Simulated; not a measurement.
# Quasiparticle gap of CaS (Oldhamite)

Aim: the quasiparticle gap of CaS (Oldhamite), starting from PBE.

Calculated with an electronic-structure code; PBE, then G0W0 on it, plane waves, PAW.

The database entry behind the starting cell differs from later determinations by our own check (0.1 to 0.3 % short, probably kX units), so it need not match the best structure at ambient conditions.

## 1. The structure

The structure is cubic, space group Fm-3m (No. 225). The conventional cell has a = 5.686 Å, b = 5.686 Å, c = 5.686 Å, α = 90.00°, β = 90.00°, γ = 90.00°. Ca has 6 S at 2.84 Å nearest. S has 6 Ca at 2.84 Å nearest. Farther neighbours and most contacts between anions are not listed.

The cell and positions come from the Crystallography Open Database and are kept as given unless a step says otherwise.

## 2. The PBE band structure

Levels along a band path and on the mesh show where this functional puts the band edges.

This step: DFT, PBE, plane waves, PAW; PAW set soft_1.

input.yaml

```yaml
crystal:
  lattice:
    - [0.0, 2.843, 2.843]
    - [2.843, 0.0, 2.843]
    - [2.843, 2.843, 0.0]
  atoms:
    - { symbol: Ca, position: [0.0, 0.0, 0.0] }
    - { symbol: S, position: [0.5, 0.5, 0.5] }
kpoints:
  mp_grid: { grid: [8, 8, 8] }
  band_path:
    path:
      - [[0.0, 0.0, 0.0], [0.5, 0.0, 0.5], [0.625, 0.25, 0.625]]
      - [[0.375, 0.375, 0.75], [0.0, 0.0, 0.0], [0.5, 0.5, 0.5], [0.5, 0.25, 0.75], [0.5, 0.0, 0.5]]
    npoints: 10
hamiltonian:
  xc: pbe
  pseudopotentials: { kind: paw, paw: { folder: soft_1 } }
scf:
  occupations: { method: fermi_dirac, width: 0.02 }
  n_extra_bands: 4
output:
  eigenvalues: true
```

On the command line:

```bash
$ dft run input.yaml --threads 24 --pin off --max-ram 82944MiB --backend cuda --events-out ev --progress --plain --runs-dir out --devices 1 --max-vram 78GiB
```

Numbers of over 12 decimals in the logs are rounded to 6 here.

The log of the run:

```text
scf.n_extra_bands = 4 over 8 filled bands (N_el = 16.0): the run solves 12 bands
GPUs: using 1 of 1 available (devices: 1).
Engine: dft, aarch64-unknown-linux-gnu
Pseudopotentials: kind: paw
Pseudopotential: Ca, paw, valence charge 10, recommended cutoff 420 eV (normal), soft_1/Ca.paw
Pseudopotential: S, paw, valence charge 6, recommended cutoff 420 eV (normal), soft_1/S.paw
Functional definition: PBE
  parameter kappa = 0.804
  parameter beta = 0.066725
  exchange = pbe_x(kappa = kappa, mu = beta*pi^2/3)
  correlation = pbe_c(beta = beta)
device memory: the entry about to start is reckoned to put 0.7 GiB on a device that reports 178.4 GiB free (of which the cap on the GPU budget leaves the run 78.0 GiB)
GPU FFT provider: cuFFT
GPU libraries: cuBLAS 13.8.1, cuFFT 12.4.0, cuSOLVER 12.3.2
GPU matrix products: emulated (plane waves: as basis.precision tells), large ones in fixed point in workspaces of 1.00 GiB
Crystal: 2 atoms, lattice volume = 45.958 Å³
Basis set: ecut = 420 eV, 893 PW (Γ)
Bands: 12, of which v1, the nominal top of the filled ones, is band 8 counted from 1 (7 counted from 0)
Symmetry: 48 space group operations
Space group: Fm-3m (ITA 225), of the structure as read, at distance tolerance 3.6e-5 Å
k-points: 29 of 512
Non-local potential: Ca, projectors of the file, l = 0: 3, l = 1: 2, l = 2: 2
Non-local potential: S, projectors of the file, l = 0: 2, l = 1: 2, l = 2: 1
PAW form: soft (Blöchl's): semilocal exchange-correlation on the pseudo side does not see the compensation charge
PAW one-centre angular grid: Ca, 110 points (default); XC on 64 Gauss nodes
PAW one-centre angular grid: S, 110 points (default); XC on 64 Gauss nodes
Initial density: superposition of atomic densities (chi_scale 0.1, normalization cell, long waves kept (reshape's long-wave potential 0.00 eV rms))
Initial wavefunctions: pseudopotential atomic-orbital guess
GPU buffer pool allocated for 19683 grid points (all kernels)
GPU transforms: local potential and band sums: pruned to the plane-wave sphere, on 25×27×27
Functional: x = pbe(κ = 0.804, μ = 0.219515), c = pbe(β = 0.066725)
SCF iter   1: F=—  HF=-2723.533844 eV  |F-HF|=—  |Δ(HF+E_count)|=         —  Δρ=3.62e-2  dr2=8.07e-1  ethr=3.10e-3  ⟨swp⟩=7.3  Hψ=2710  notcnv=0
preconditioner: auto → none  [insulator: Δε(μ)=1.700 eV  Ē_g=8.359 eV  σ=0.020 eV  W_gap=1.00  n_scr=14 (ndim 8)  ℏωp=15.5 eV  f_vac=0.000  D(μ)=0.00/eV (n_scr^D=0)  ε∞_Penn≈4.4]
SCF iter   2: F=—  HF=-2723.263566 eV  |F-HF|=—  |Δ(HF+E_count)|=   2.70e-1  Δρ=1.34e-2  dr2=1.10e-1  ethr=3.10e-3  ⟨swp⟩=2.9  Hψ=1003  notcnv=0
SCF iter   3: F=—  HF=-2723.257132 eV  |F-HF|=—  |Δ(HF+E_count)|=   6.43e-3  Δρ=6.44e-3  dr2=1.42e-2  ethr=6.86e-4  ⟨swp⟩=2.2  Hψ=575  notcnv=0
SCF iter   4: F=—  HF=-2723.261834 eV  |F-HF|=—  |Δ(HF+E_count)|=   4.70e-3  Δρ=1.79e-3  dr2=1.15e-3  ethr=8.90e-5  ⟨swp⟩=2.3  Hψ=559  notcnv=0
SCF iter   5: F=—  HF=-2723.262606 eV  |F-HF|=—  |Δ(HF+E_count)|=   7.71e-4  Δρ=1.36e-4  dr2=7.11e-6  ethr=7.22e-6  ⟨swp⟩=2.2  Hψ=587  notcnv=0
SCF iter   6: F=—  HF=-2723.262623 eV  |F-HF|=—  |Δ(HF+E_count)|=   1.77e-5  Δρ=3.55e-5  dr2=8.54e-7  ethr=4.44e-8  ⟨swp⟩=2.0  Hψ=548  notcnv=0
SCF iter   7: F=-2723.262623 eV  HF=-2723.262623 eV  |F-HF|=1.38e-8  |Δ(HF+E_count)|=   3.17e-7  Δρ=4.85e-6  dr2=1.57e-8  ethr=6.25e-10  ⟨swp⟩=2.1  Hψ=1835  notcnv=0
SCF 1 converged in 7 iterations: F = -2723.262623 eV  dr2 = 1.57e-8
  greatest PAW one-centre occupation: 0.995 electrons in one spin orbital (limit 2), on the Ca atom at site 0 (counted from 0), in its partial waves of l = 0
device memory: the entry about to start is reckoned to put 0.8 GiB on a device that reports 181.8 GiB free (of which the cap on the GPU budget leaves the run 78.0 GiB)
NSCF: frozen V_eff on 62 k-points, pencils in batches of 32, up to order 56
SCF converged after 7 iterations
Free energy (F): -2723.262623 eV
Harris-Foulkes:  -2723.262623 eV  (|F-HF|=1.38e-8)
Internal energy: -2723.262623 eV  (E = F + TS)
E sigma→0 (E₀):  -2723.262623 eV
Fermi energy:    7.208311 eV
--- Per-component energies (eV) ---
  E_band       = -133.575972
  E_kinetic    = 361.519573
  E_local      = -829.233233  (includes V_loc(G=0)·N_el)
  E_nonlocal   = 124.210220
  E_hartree    = 267.715233
  E_xc         = -218.552830
  E_vxc        = -243.759064  (∫ρ·V_xc dr)
  E_paw        = -1473.787490  (= ΣΔE_a)
  E_vpaw       = -81.742050  (= ΣTr[D̂ρ^β])
  E_aug_tail   = -0.000005  (compensation charges beyond the density's cutoff)
  E_ewald      = -955.134092
  E_smearing   = -0.000000  (= −TS)
  E_closure    = -0.000000  (closes the sum)
  Σ components = -2723.262623   (vs F -2723.262623, Δ=0.00e0)
--- Band table (eV; the first three rows and the last of 29) ---
  k-point 0: bands = [... 4 lower, -5.3026, 6.0332, 6.0332, 6.0332, 10.1955, 10.1955, 10.1955, 10.2166]
  k-point 1: bands = [... 4 lower, -5.1942, 5.3718, 5.8068, 5.8068, 10.1946, 10.4246, 10.4246, 10.9847]
  k-point 2: bands = [... 4 lower, -4.9190, 4.2043, 5.3615, 5.3615, 10.3215, 11.0058, 11.0058, 12.2170]
  k-point 28: bands = [... 4 lower, -4.5579, 4.2447, 4.2447, 4.4779, 10.8617, 10.8617, 12.0386, 12.4722]
```

The job ended after 1.8 s (1 × NVIDIA GB200 (shared by 2 runs) with 24 threads of Arm Neoverse V2, shared host; peak memory 0.98 GiB).

Numbers from this step:

```yaml
filled_bands: 8
gap: 2.350 eV
valence_top_at: Γ
conduction_bottom_at: X
least_direct_gap: 3.160 eV
```

Over mesh and path the gap is 2.350 eV, from k = Γ to k = (0.500, 0.000, 0.500). The least direct gap found is 3.160 eV, at k = (0.500, 0.000, 0.500).

Electronic bands along the path, in eV, zero at the top of the highest nominally filled band; v1 is the highest filled band, c1 the lowest empty one:

```
    point      v4     v3     v2     v1    c1    c2    c3    c4
        Γ  -11.34   0.00   0.00   0.00  4.16  4.16  4.16  4.18
  halfway  -10.92  -1.97  -0.53  -0.53  3.10  5.15  5.21  5.91
        X  -10.71  -2.29  -0.81  -0.81  2.35  5.60  6.04  6.79
  halfway  -10.68  -2.23  -1.19  -0.88  2.76  5.87  6.41  6.68
        U  -10.61  -2.04  -1.88  -1.03  3.68  6.32  6.43  6.44
jump to K  -10.61  -2.04  -1.88  -1.03  3.68  6.32  6.43  6.44
  halfway  -10.83  -2.11  -0.90  -0.89  4.63  4.96  5.25  5.84
        Γ  -11.34   0.00   0.00   0.00  4.16  4.16  4.16  4.18
  halfway  -10.95  -1.83  -0.67  -0.67  4.29  4.97  4.97  6.18
        L  -10.52  -3.10  -1.16  -1.16  5.22  6.08  6.21  6.21
  halfway  -10.55  -2.64  -1.50  -1.17  4.99  5.31  6.45  6.77
        W  -10.59  -1.79  -1.79  -1.56  4.83  4.83  6.01  6.44
  halfway  -10.65  -2.16  -1.21  -1.20  3.16  5.83  6.32  6.60
        X  -10.71  -2.29  -0.81  -0.81  2.35  5.60  6.04  6.79
```

The electronic bands as a text plot (rows in eV, shown from -8.0 to 4.2 only):

```
    3.9 |+++              +          ++++++                 +
    3.4 |   +++          +                                   +
    2.9 |      ++      ++                                     +
    2.4 |        ++++++                                        ++
    1.9 |
    1.4 |
    0.9 |
    0.4 |
   -0.1 |****                     *********
   -0.6 |  * ***********        *****    *****                 **
   -1.1 |   *          ********** **       *  ***********    **
   -1.7 |    **         *******  *          *        ********
   -2.2 |      *************   **            *          *   *****
   -2.7 |                   ***               **     ***
   -3.2 |                                       *****
   -3.7 |
   -4.2 |
   -4.7 |
   -5.2 |
   -5.7 |
   -6.2 |
   -6.7 |
   -7.2 |
   -7.7 |
         Γ           X  U|K            Γ         L        W     X
```

[end of part 1 of 2]

[Paths, hosts, dates, memory and timing lines, banners, echoed tables and standing remarks are left out of the program output.]

[Logs are printed without paths, hosts, clocks, repeated set-up lines and the standing remarks that a program may print on its own settings, such as how far it seeks lower states.]

[Runs of the session that timed out or met a known fault of the program may be left out.]

[Cells called generated may have been cut or substituted from an entry of the Crystallography Open Database or the Materials Project.]

[Hosts, paths, dates, database ids (printed as entryN), source tags and the programs' standing remarks are cut or masked in the printed files.]

[Where an RPA ε∞ is given, it is that of the G0W0 mesh and is not shown converged in it. Names of k-points follow the symmetry that the program found, which can be lower than the space group named. Band edges on a path are those of the sampled points; other points can move an edge, and change direct to indirect where valleys lie close.]

[Hybrid gaps are those of their k-mesh and are not shown converged in it.]
